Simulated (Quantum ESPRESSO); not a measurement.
# Core-hole calculation of the Sn K edge in SnSb (Pm-3m), part 2 of 3

Aim: the near-edge shape at the Sn K edge of SnSb (Pm-3m), and what the core hole does to it.

Quantum ESPRESSO 7.5; X-ray absorption near-edge structure, plane-wave PAW PBEsol, one-electron final states by a Lanczos continued fraction.

So far. Step 2 (The field without a hole): The mesh shows no gap, so the system is treated as a metal and the core electron is put at the Fermi level (neutral cell). Step 3 (Spectrum without a core hole, Sn atom 2): Main maxima below 30 eV (height): 5.2 eV (1.07) and 29.7 eV (1.26). A K edge sees empty p states on the absorber.

### Step 5. The atom with a core hole

Level of this step: all-electron atom with a core hole and its PAW potential, PBEsol, scalar-relativistic (Quantum ESPRESSO).

The frozen core must hold the hole, so the absorber gets a data set of its own.

Input file Sn.pbesol-dn-kjpaw-1sch.ld1.in:

```
&input
   title='Sn', zed=50., rel=1, iswitch=3, dft='PBESOL',
   config='1s1 2s2 2p6 3s2 3p6 3d10 4s2 4p6 5s2 5p3 4d10'
/
&inputp
   file_pseudopw='Sn.pbesol-dn-kjpaw-1sch.UPF', author='',
   lpaw=.true.,
   pseudotype=3,
   lloc=-1,
   rcloc=1.9,
   which_augfun='PSQ',
   rmatch_augfun_nc=.true.,
   nlcc=.true.,
   new_core_ps=.true.,
   rcore=1.2,
   tm=.true.,
   zval=15,
   lgipaw_reconstruction=.true., use_paw_as_gipaw=.true.
/
6
5S  1  0  2.00  0.00  1.80  2.00  0.0
5S  1  0  0.00  3.00  1.80  2.00  0.0
5P  2  1  3.00  0.00  2.00  2.30  0.0
5P  2  1  0.00  6.00  2.00  2.30  0.0
4D  3  2  10.00  0.00  1.30  1.60  0.0
4D  3  2  0.00  4.50  1.30  1.60  0.0
```

Command:

```bash
$ ld1.x < Sn.pbesol-dn-kjpaw-1sch.ld1.in > Sn.pbesol-dn-kjpaw-1sch.ld1.out
```

The program printed:

```text
     [... banner and references ...]
PAW data will be used for GIPAW calculation
     --------------------------- All-electron run ----------------------------

     Sn
     scalar relativistic calculation

     atomic number is 50.00
     dft =PBESOL   lsd =0 sic =0 latt =0  beta=0.20 tr2=1.0E-14
     Exchange-correlation= PBESOL
                           (   1   4  10   8   0   0   0)
     mesh =1243 r(mesh) = 100.78374 a.u. xmin = -7.00 dx = 0.01250
     1 Ry =  13.60569312 eV, c = 137.03599908

     n l     nl                  e(Ry)          e(Ha)          e(eV)
     1 0     1S 1( 1.00)     -2179.8074     -1089.9037    -29657.7906
     2 0     2S 1( 2.00)      -334.5191      -167.2595     -4551.3642
     2 1     2P 1( 6.00)      -303.6212      -151.8106     -4130.9766
[...]
3 2     3D 1(10.00)       -38.0079       -19.0040      -517.1240
[...]
4 2     4D 1(10.00)        -2.4773        -1.2386       -33.7049

     final scf error:  7.9E-15 reached in  34 iterations

     Etot =  -10194.633896 Ry,   -5097.316948 Ha, -138705.060287 eV

     Ekin =   10568.362896 Ry,    5284.181448 Ha,  143789.902379 eV
     Encl =  -25151.751488 Ry,  -12575.875744 Ha, -342207.012256 eV
     Eh   =    4680.826425 Ry,    2340.413212 Ha,   63685.887898 eV
     Exc  =    -292.071728 Ry,    -146.035864 Ha,   -3973.838307 eV

     normalization and overlap integrals

     s(1S/1S) =  1.000000  <r> =   0.0289  <r2> =    0.0011  r(max) =   0.0188
     s(1S/2S) = -0.013481
     s(1S/3S) = -0.005659
     s(1S/4S) = -0.002544
[...]
s(2S/2S) =  1.000000  <r> =   0.1237  <r2> =    0.0181  r(max) =   0.1041
[...]
s(2P/2P) =  1.000000  <r> =   0.1074  <r2> =    0.0141  r(max) =   0.0832
[...]
Encl =  -25151.751488 Ry,  -12575.875744 Ha, -342207.012256 eV
     Eh   =    4680.826425 Ry,    2340.413212 Ha,   63685.887898 eV
     Exc  =    -292.071728 Ry,    -146.035864 Ha,   -3973.838307 eV

     normalization and overlap integrals

[...]
s(3S/5S) = -0.000333
[...]
s(3P/5P) = -0.000225
     s(3D/3D) =  1.000000  <r> =   0.3053  <r2> =    0.1105  r(max) =   0.2436
     s(3D/4D) = -0.000574
     s(4S/4S) =  1.000000  <r> =   0.7960  <r2> =    0.7167  r(max) =   0.7229
     s(4S/5S) = -0.000208
     s(4P/4P) =  1.000000  <r> =   0.8533  <r2> =    0.8315  r(max) =   0.7599
     s(4P/5P) = -0.000140
     s(5S/5S) =  1.000000  <r> =   2.2406  <r2> =    5.7185  r(max) =   1.9165
     s(5P/5P) =  1.000000  <r> =   2.9052  <r2> =    9.8254  r(max) =   2.3408
     s(4D/4D) =  1.000000  <r> =   1.0292  <r2> =    1.2525  r(max) =   0.8504

     ------------------------ End of All-electron run ------------------------

     ---------------------- Testing the pseudopotential ----------------------

     Sn
     scalar relativistic calculation

     atomic number is 50.00   valence charge is 15.00
     dft = SLA  PW   PSX  PSC   lsd =0 sic =0 latt =0  beta=0.20 tr2=1.0E-14
     mesh =1243 r(mesh) = 100.78374 xmin = -7.00 dx = 0.01250

     n l     nl             e AE (Ry)        e PS (Ry)    De AE-PS (Ry)
     1 0     5S   1( 2.00)       -0.93188       -0.93189        0.00000
     2 1     5P   1( 3.00)       -0.35759       -0.35759        0.00000
     3 2     4D   1(10.00)       -2.47726       -2.47727        0.00000

     eps = 5.7E-15  iter =  3

     Etot =  -10194.633896 Ry,   -5097.316948 Ha, -138705.060287 eV
     Etotps =  -427.577859 Ry,    -213.788930 Ha,   -5817.493140 eV

     Ekin =     295.477313 Ry,     147.738656 Ha,    4020.173639 eV
     Encl =    -571.481755 Ry,    -285.740878 Ha,   -7775.405386 eV
     Ehrt =     140.498307 Ry,      70.249153 Ha,    1911.576843 eV
     Ecxc =    -292.071723 Ry,    -146.035862 Ha,   -3973.838236 eV
     (Ecc =     -23.670807 Ry,     -11.835404 Ha,    -322.057737 eV)

     ---------------------- End of pseudopotential test ----------------------
```

The job ended after 0.93 s (1 MPI rank of Intel Xeon Platinum 8488C (Sapphire Rapids), shared host; peak memory 0.13 GiB).

Removing the core electron and adding it to the valence shell costs the free atom 29310.4 eV.

### Step 6. Supercell with XCH, Sn atom 2

The holes are 6.1 Å apart. The excited electron is kept in the cell, where it fills the lowest empty states and screens the hole.

Input file scf.in:

```
&control
   calculation='scf', prefix='x', pseudo_dir='../pp', outdir='tmp', tprnfor=.true.
/
&system
   ibrav=0, nat=8, ntyp=3, nbnd=48
   ecutwfc=48, ecutrho=280
   occupations='smearing', smearing='mv', degauss=0.015
/
&electrons
   conv_thr=8.0e-08, electron_maxstep=120
   mixing_beta=0.5
/
ATOMIC_SPECIES
Sb 1.0 Sb.pbesol-n-kjpaw.UPF
Sn0 1.0 Sn.pbesol-dn-kjpaw-1sch.UPF
Sn 1.0 Sn.pbesol-dn-kjpaw.UPF
CELL_PARAMETERS angstrom
  3.50200000 3.50200000 3.50200000
  -3.50200000 3.50200000 -3.50200000
  -3.50200000 3.50200000 3.50200000
ATOMIC_POSITIONS crystal
Sb   0.00000000 0.00000000 0.00000000
Sb   0.50000000 0.50000000 0.00000000
Sb   0.00000000 0.50000000 0.50000000
Sb   0.50000000 0.00000000 0.50000000
Sn0  0.50000000 0.00000000 0.00000000
Sn   0.00000000 0.50000000 0.00000000
Sn   0.50000000 0.50000000 0.50000000
Sn   0.00000000 0.00000000 0.50000000
K_POINTS automatic
5 5 5 0 0 0
```

Command:

```bash
$ OMP_NUM_THREADS=1 mpirun --oversubscribe --bind-to none -np 4 pw.x -nk 4 -in scf.in > scf.out
```

The program printed:

```text
     [... banner and references ...]
[banner, memory and clock lines left out]
using ibrav=0 with symmetry is DISCOURAGED, use correct ibrav instead

     G-vector sticks info

     bravais-lattice index     =            0
     lattice parameter (alat)  =      11.4624  a.u.
     unit-cell volume          =    1159.3245 (a.u.)^3
     number of atoms/cell      =            8
     number of atomic types    =            3
     number of electrons       =        77.00
     number of Kohn-Sham states=           48
     kinetic-energy cutoff     =      48.0000  Ry
     charge density cutoff     =     280.0000  Ry
     scf convergence threshold =      8.0E-08
     mixing beta               =       0.5000
     number of iterations used =            8  plain     mixing
     Exchange-correlation= SLA  PW   PSX  PSC
                           (   1   4  10   8   0   0   0)

     celldm(1)=  11.462402  celldm(2)=   0.000000  celldm(3)=   0.000000
     celldm(4)=   0.000000  celldm(5)=   0.000000  celldm(6)=   0.000000

     crystal axes: (cart. coord. in units of alat)
               a(1) = (   0.577350   0.577350   0.577350 )
               a(2) = (  -0.577350   0.577350  -0.577350 )
               a(3) = (  -0.577350   0.577350   0.577350 )

     reciprocal axes: (cart. coord. in units 2 pi/alat)
               b(1) = (  0.866025  0.866025  0.000000 )
               b(2) = ( -0.000000  0.866025 -0.866025 )
               b(3) = ( -0.866025 -0.000000  0.866025 )

     PseudoPot. #1 for Sb:     Pseudo is Projector augmented-wave + core cor, Zval =  5.0

     PseudoPot. #2 for Sn:     Pseudo is Projector augmented-wave + core cor, Zval = 15.0

[...]
Davidson diagonalization with overlap
     ethr =  3.90E-10,  avg # of iterations =  2.3

     End of self-consistent calculation

          k = 0.0000 0.0000 0.0000 (  6531 PWs)   bands (ev):

   -16.5572 -16.5572 -16.5572 -16.5496 -16.5496  -8.7149  -8.7149  -8.7149
    -8.7115  -8.7115  -8.6732  -8.6569  -8.6569  -8.6569  -8.6351  -8.6351
    -8.6351  -8.6074  -8.6074  -8.5595  -1.3314   3.8255   3.8255   3.8255
     4.3093   5.9038   5.9038   6.0887   6.0887   6.0887   6.4292   6.4292
     6.4292   9.9904  10.9974  10.9974  10.9974  15.2572  15.3188  15.3188
    15.8746  15.8746  16.5988  16.5988  16.5988  18.0923  18.0923  18.0926

     [... bands of 9 further k-points ...]

     the Fermi energy is    12.9752 ev

!    total energy              =   -3105.29430542 Ry
     total all-electron energy =    -99072.779541 Ry
     estimated scf accuracy    <       0.00000001 Ry
     smearing contrib. (-TS)   =       0.00044599 Ry
     internal energy E=F+TS    =   -3105.29475141 Ry

     The total energy is F=E-TS. E is the sum of the following terms:
     one-electron contribution =    -210.62865581 Ry
     hartree contribution      =     169.01110429 Ry
     xc contribution           =    -242.48688498 Ry
     ewald contribution        =    -460.35371345 Ry
     one-center paw contrib.   =   -2360.83660146 Ry

     convergence has been achieved in   7 iterations

     Forces acting on atoms (cartesian axes, Ry/au):

     atom    1 type  1   force =    -0.00000000   -0.00000000    0.00000000
     atom    2 type  1   force =    -0.00000000    0.00000000   -0.00000000
     atom    3 type  1   force =     0.00000000    0.00000000    0.00000000
[...]
atom    7 type  3   force =     0.00000000   -0.00000000   -0.00000000
     atom    8 type  3   force =    -0.00000000   -0.00000000    0.00000000

     Total force =     0.000000     Total SCF correction =     0.000000

     XML data file, charge density, pseudopotentials, collected wavefunctions
```

Elapsed: 23 s, on 4 MPI ranks; peak memory 0.22 GiB; 92 s of CPU time.

Energy with the hole: -1347953.835 eV, cores included.

### Step 7. Spectrum with XCH, Sn atom 2

The Lanczos recursion gives the spectrum without computing empty bands; each polarisation needs a run of its own on the full k mesh. xe0 is set between filled and empty states, and states below it are cut, here at the Fermi level, which holds the excited electron. The file of filecore holds the core orbital, taken from the hole-free data set.

Input file xspectra.in:

```
&input_xspectra
   calculation='xanes_dipole', edge='K'
   prefix='x', outdir='tmp', xiabs=2, xe0=12.9752
   xonly_plot=.false., x_save_file='xanes.sav'
   xniter=3000, xcheck_conv=20, xerror=0.005
   xcoordcrys=.false., xepsilon(1)=1, xepsilon(2)=0, xepsilon(3)=0
/
&plot
   xnepoint=501, xemin=-10, xemax=70, terminator=.true., cut_occ_states=.true.
   xgamma=0.4
/
&pseudos
   filecore='../Sn.wfc'
/
&cut_occ
   cut_desmooth=0.1, cut_stepl=0.05, cut_stepu=0.05, cut_ierror=1e-5
/
5 5 5 0 0 0
```

Command:

```bash
$ OMP_NUM_THREADS=1 mpirun --oversubscribe --bind-to none -np 4 xspectra.x -nk 4 -in xspectra.in > xspectra.out
```

The program printed:

```text
     [... banner and references ...]
Reading input_file

     calculation: xanes_dipole

     xepsilon  [cartesian coordinates]:   1.000000   0.000000   0.000000

     xonly_plot: FALSE
        => complete calculation: Lanczos + spectrum plot

     filecore (core-wavefunction file): ../Sn.wfc

     main plot parameters:
        cut_occ_states: TRUE
        gamma_mode:  constant
        -> using xgamma [eV]:  0.40
        xemin [eV]: -10.00
        xemax [eV]:  70.00
        xnepoint:  501
        xe0 [eV]:  12.975200 (energy zero read in input file)

     WARNING: variable ef_r is obsolete

                      Reading SCF save directory: x.save

     tmp/x.save/

     Exchange-correlation= PBESOL
                           (   1   4  10   8   0   0   0)

     G-vector sticks info

                           Getting the Fermi energy

     From SCF save directory:
        ehomo [eV]:   13.3311 (highest occupied level)
        elumo [eV]:   13.4414 (lowest occupied level)
        ef    [eV]:   13.3311

     -> ef (in eV) will be written in x_save_file

                           Energy zero of the spectrum

     -> ef will NOT be used as energy zero of the spectrum
       (because xe0 read in input file)

     G-vector sticks info

     bravais-lattice index     =            0
     lattice parameter (alat)  =      11.4624  a.u.
     unit-cell volume          =    1159.3245 (a.u.)^3
     number of atoms/cell      =            8
     number of atomic types    =            3
     number of electrons       =        77.00
     number of Kohn-Sham states=           48
     kinetic-energy cutoff     =      48.0000  Ry
     charge density cutoff     =     280.0000  Ry
     Exchange-correlation= PBESOL
                           (   1   4  10   8   0   0   0)

     celldm(1)=  11.462402  celldm(2)=   0.000000  celldm(3)=   0.000000
     celldm(4)=   0.000000  celldm(5)=   0.000000  celldm(6)=   0.000000

     crystal axes: (cart. coord. in units of alat)
               a(1) = (   0.577350   0.577350   0.577350 )
               a(2) = (  -0.577350   0.577350  -0.577350 )
               a(3) = (  -0.577350   0.577350   0.577350 )

     reciprocal axes: (cart. coord. in units 2 pi/alat)
               b(1) = (  0.866025  0.866025  0.000000 )
               b(2) = ( -0.000000  0.866025 -0.866025 )
               b(3) = ( -0.866025 -0.000000  0.866025 )

     PseudoPot. #1 for Sb:     Pseudo is Projector augmented-wave + core cor, Zval =  5.0

     PseudoPot. #2 for Sn:     Pseudo is Projector augmented-wave + core cor, Zval = 15.0

     PseudoPot. #3 for Sn:     Pseudo is Projector augmented-wave + core cor, Zval = 14.0

     atomic species   valence    mass     pseudopotential
     Sb                5.00     1.00000     Sb( 1.00)
     Sn0              15.00     1.00000     Sn( 1.00)
     Sn               14.00     1.00000     Sn( 1.00)

     48 Sym. Ops., with inversion, found

   Cartesian axes

     site n.     atom                  positions (alat units)
         1        Sb     tau(   1) = (   0.0000000   0.0000000   0.0000000  )
         2        Sb     tau(   2) = (   0.0000000   0.5773503   0.0000000  )
         3        Sb     tau(   3) = (  -0.5773503   0.5773503   0.0000000  )
         4        Sb     tau(   4) = (   0.0000000   0.5773503   0.5773503  )
         5        Sn0    tau(   5) = (   0.2886751   0.2886751   0.2886751  )
         6        Sn     tau(   6) = (  -0.2886751   0.2886751  -0.2886751  )
         7        Sn     tau(   7) = (  -0.2886751   0.8660254   0.2886751  )
         8        Sn     tau(   8) = (  -0.2886751   0.2886751   0.2886751  )

     number of k points=   125  Marzari-Vanderbilt smearing, width (Ry)=  0.0150

     Number of k-points >= 100: set verbosity='high' to print them.

     Dense  grid:    92055 G-vectors     FFT dimensions: (  64,  64,  64)

     Smooth grid:    52037 G-vectors     FFT dimensions: (  54,  54,  54)

     The potential is recalculated from file :
     tmp/x.save/charge-density

     Starting wfcs are   52 atomic wfcs
     Checking if some PAW data can be deallocated...

               Reading core wavefunction file for the absorbing atom

     ../Sn.wfc successfully read

                              Attributing the PAW radii
                     for the absorbing atom [units: Bohr radius]

        PAW proj 1: r_paw(l= 0)= 3.00  (1.5*r_cut)
        PAW proj 2: r_paw(l= 0)= 3.00  (1.5*r_cut)
        PAW proj 3: r_paw(l= 1)= 3.45  (1.5*r_cut)
        PAW proj 4: r_paw(l= 1)= 3.45  (1.5*r_cut)
        PAW proj 5: r_paw(l= 2)= 2.40  (1.5*r_cut)
        PAW proj 6: r_paw(l= 2)= 2.40  (1.5*r_cut)

        NB: The calculation will not necessary use all these r_paw values.
            - For a edge in the electric-dipole approximation,
              only the r_paw(l=1) values are used.
            - For a K edge in the electric-quadrupole approximation,
              only the r_paw(l=2) values are used.

            - For a L2 or L3 edge in the electric-quadrupole approximation,

              all projectors (s, p and d) are used.

                          Starting XANES calculation
                     in the electric dipole approximation

     Method of calculation based on the Lanczos recursion algorithm
        - STEP 1: Construction of a kpoint-dependent Lanczos basis,
          in which the Hamiltonian is tridiagonal (each 'iter'
          corresponds to the calculation of one more Lanczos vector)
        - STEP 2: Calculation of the cross-section as a continued fraction
          averaged over the k-points.

     ... Begin STEP 1 ...

        Radial transition matrix element(s) used in the calculation of the
        initial vector of the Lanczos basis (|tilde{phi}_abs> normalized)
        | For PAW proj. (l=1) #1: radial matrix element =   0.001149455
        | For PAW proj. (l=1) #2: radial matrix element =   0.002114859

NB: the    32 k-point are not all listed below because npool=  4
        |-------------------------------------------------------------
        ! k-point #     1:  ( 0.0000,  0.0000,  0.0000),  0.0160,   1
        |-------------------------------------------------------------
 okvan= T
        |   Norm of the initial Lanczos vector: 0.15630638E-02
        |   Estimated error at iter     20:   1.00718130
        |   Estimated error at iter     40:   0.57550124
        |   Estimated error at iter     60:   0.49333919
        |   Estimated error at iter     80:   0.26523228
        |   Estimated error at iter    100:   0.13580873
[...]
!   => CONVERGED at iter    200 with error=  0.00246970
        |-------------------------------------------------------------
        ! k-point #     2:  (-0.1732, -0.0000,  0.1732),  0.0160,   1
        |-------------------------------------------------------------
 okvan= T
        |   Norm of the initial Lanczos vector: 0.15630640E-02
[...]
!   => CONVERGED at iter    480 with error=  0.00423499
        |-------------------------------------------------------------
     [... 29 further k-points ...]
        ! k-point #    32:  ( 0.0000,  0.3464, -0.0000),  0.0160,   1
        |-------------------------------------------------------------
 okvan= T
        |   Norm of the initial Lanczos vector: 0.15630634E-02
[...]
|   Estimated error at iter    340:   0.02065213
        |   Estimated error at iter    360:   0.01482445
        |   Estimated error at iter    380:   0.00806022
        !   => CONVERGED at iter    400 with error=  0.00322888

     Results of STEP 1 successfully written in x_save_file
     x_save_file name:
     ->  xanes.sav
     x_save_file version:  2

     ... End STEP 1 ...

     ... Begin STEP 2 ...

     The spectrum is calculated using the following parameters:
        xe0 [eV]:   12.9752
        the occupied states are elimintate from the spectrum
        xemin [eV]: -10.00
        xemax [eV]:  70.00
        xnepoint:  501
        constant broadening parameter [eV]:    0.400
        Core level energy [eV]: -0.2920E+05
         (from electron binding energy of neutral atoms in X-ray data booklet)

     Cross-section successfully written in xanes.dat

     ... End STEP 2 ...

                                END JOB XSpectra
```

The job ended after 1.9 min (4 MPI ranks; peak memory 0.17 GiB).

The Sn K spectrum, Sn atom 2, excited-electron core hole (neutral cell) (energy from the energy zero of the input (xe0, at the border of filled and empty states); intensity scaled to a mean of 1 over the first 20 eV; folded afterwards to Lorentzian half width 4.25 eV; the points at xe0, where the cut of filled states can leave a spike, are interpolated):

```
E (eV)  intensity
  -2.0       0.52
  -1.0       0.62
   0.0       0.75
   1.0       0.87
   2.0       0.97
   3.0       1.04
   4.0       1.07
   5.0       1.06
   6.0       1.02
   7.0       0.98
   8.0       0.95
   9.0       0.94
  10.0       0.94
  11.0       0.96
  12.0       0.98
  13.0       1.00
  14.0       1.02
  15.0       1.03
  16.0       1.05
  17.0       1.06
  18.0       1.07
  19.0       1.07
  20.0       1.08
  21.0       1.09
  22.0       1.11
  23.0       1.12
  24.0       1.14
  25.0       1.16
  26.0       1.17
  27.0       1.20
  28.0       1.21
  29.0       1.22
  30.0       1.21
  31.0       1.18
  32.0       1.15
```

Main maxima below 30 eV (height): 4.1 eV (1.07) and 28.9 eV (1.22). 

(Continued in part 3 of 3.)

[Banner, clock and machine lines of the logs are left out without a mark of their own.]

[Logs are printed without paths, hosts, clocks, repeated set-up lines and the standing remarks that a program may print on its own settings, such as how far it seeks lower states.]

[Hosts, paths, dates, database ids (printed as entryN), source tags and the programs' standing remarks are cut or masked in the printed files.]

[Lists of maxima count a maximum above −3 eV only where it reaches 4 % of the highest in the window and stands out from its surroundings by 2 % of it (1.5 % where it reaches 55 %); shoulders and weaker maxima are passed over, and of the rest the first, up to two pre-edge ones and the few strongest are named.]
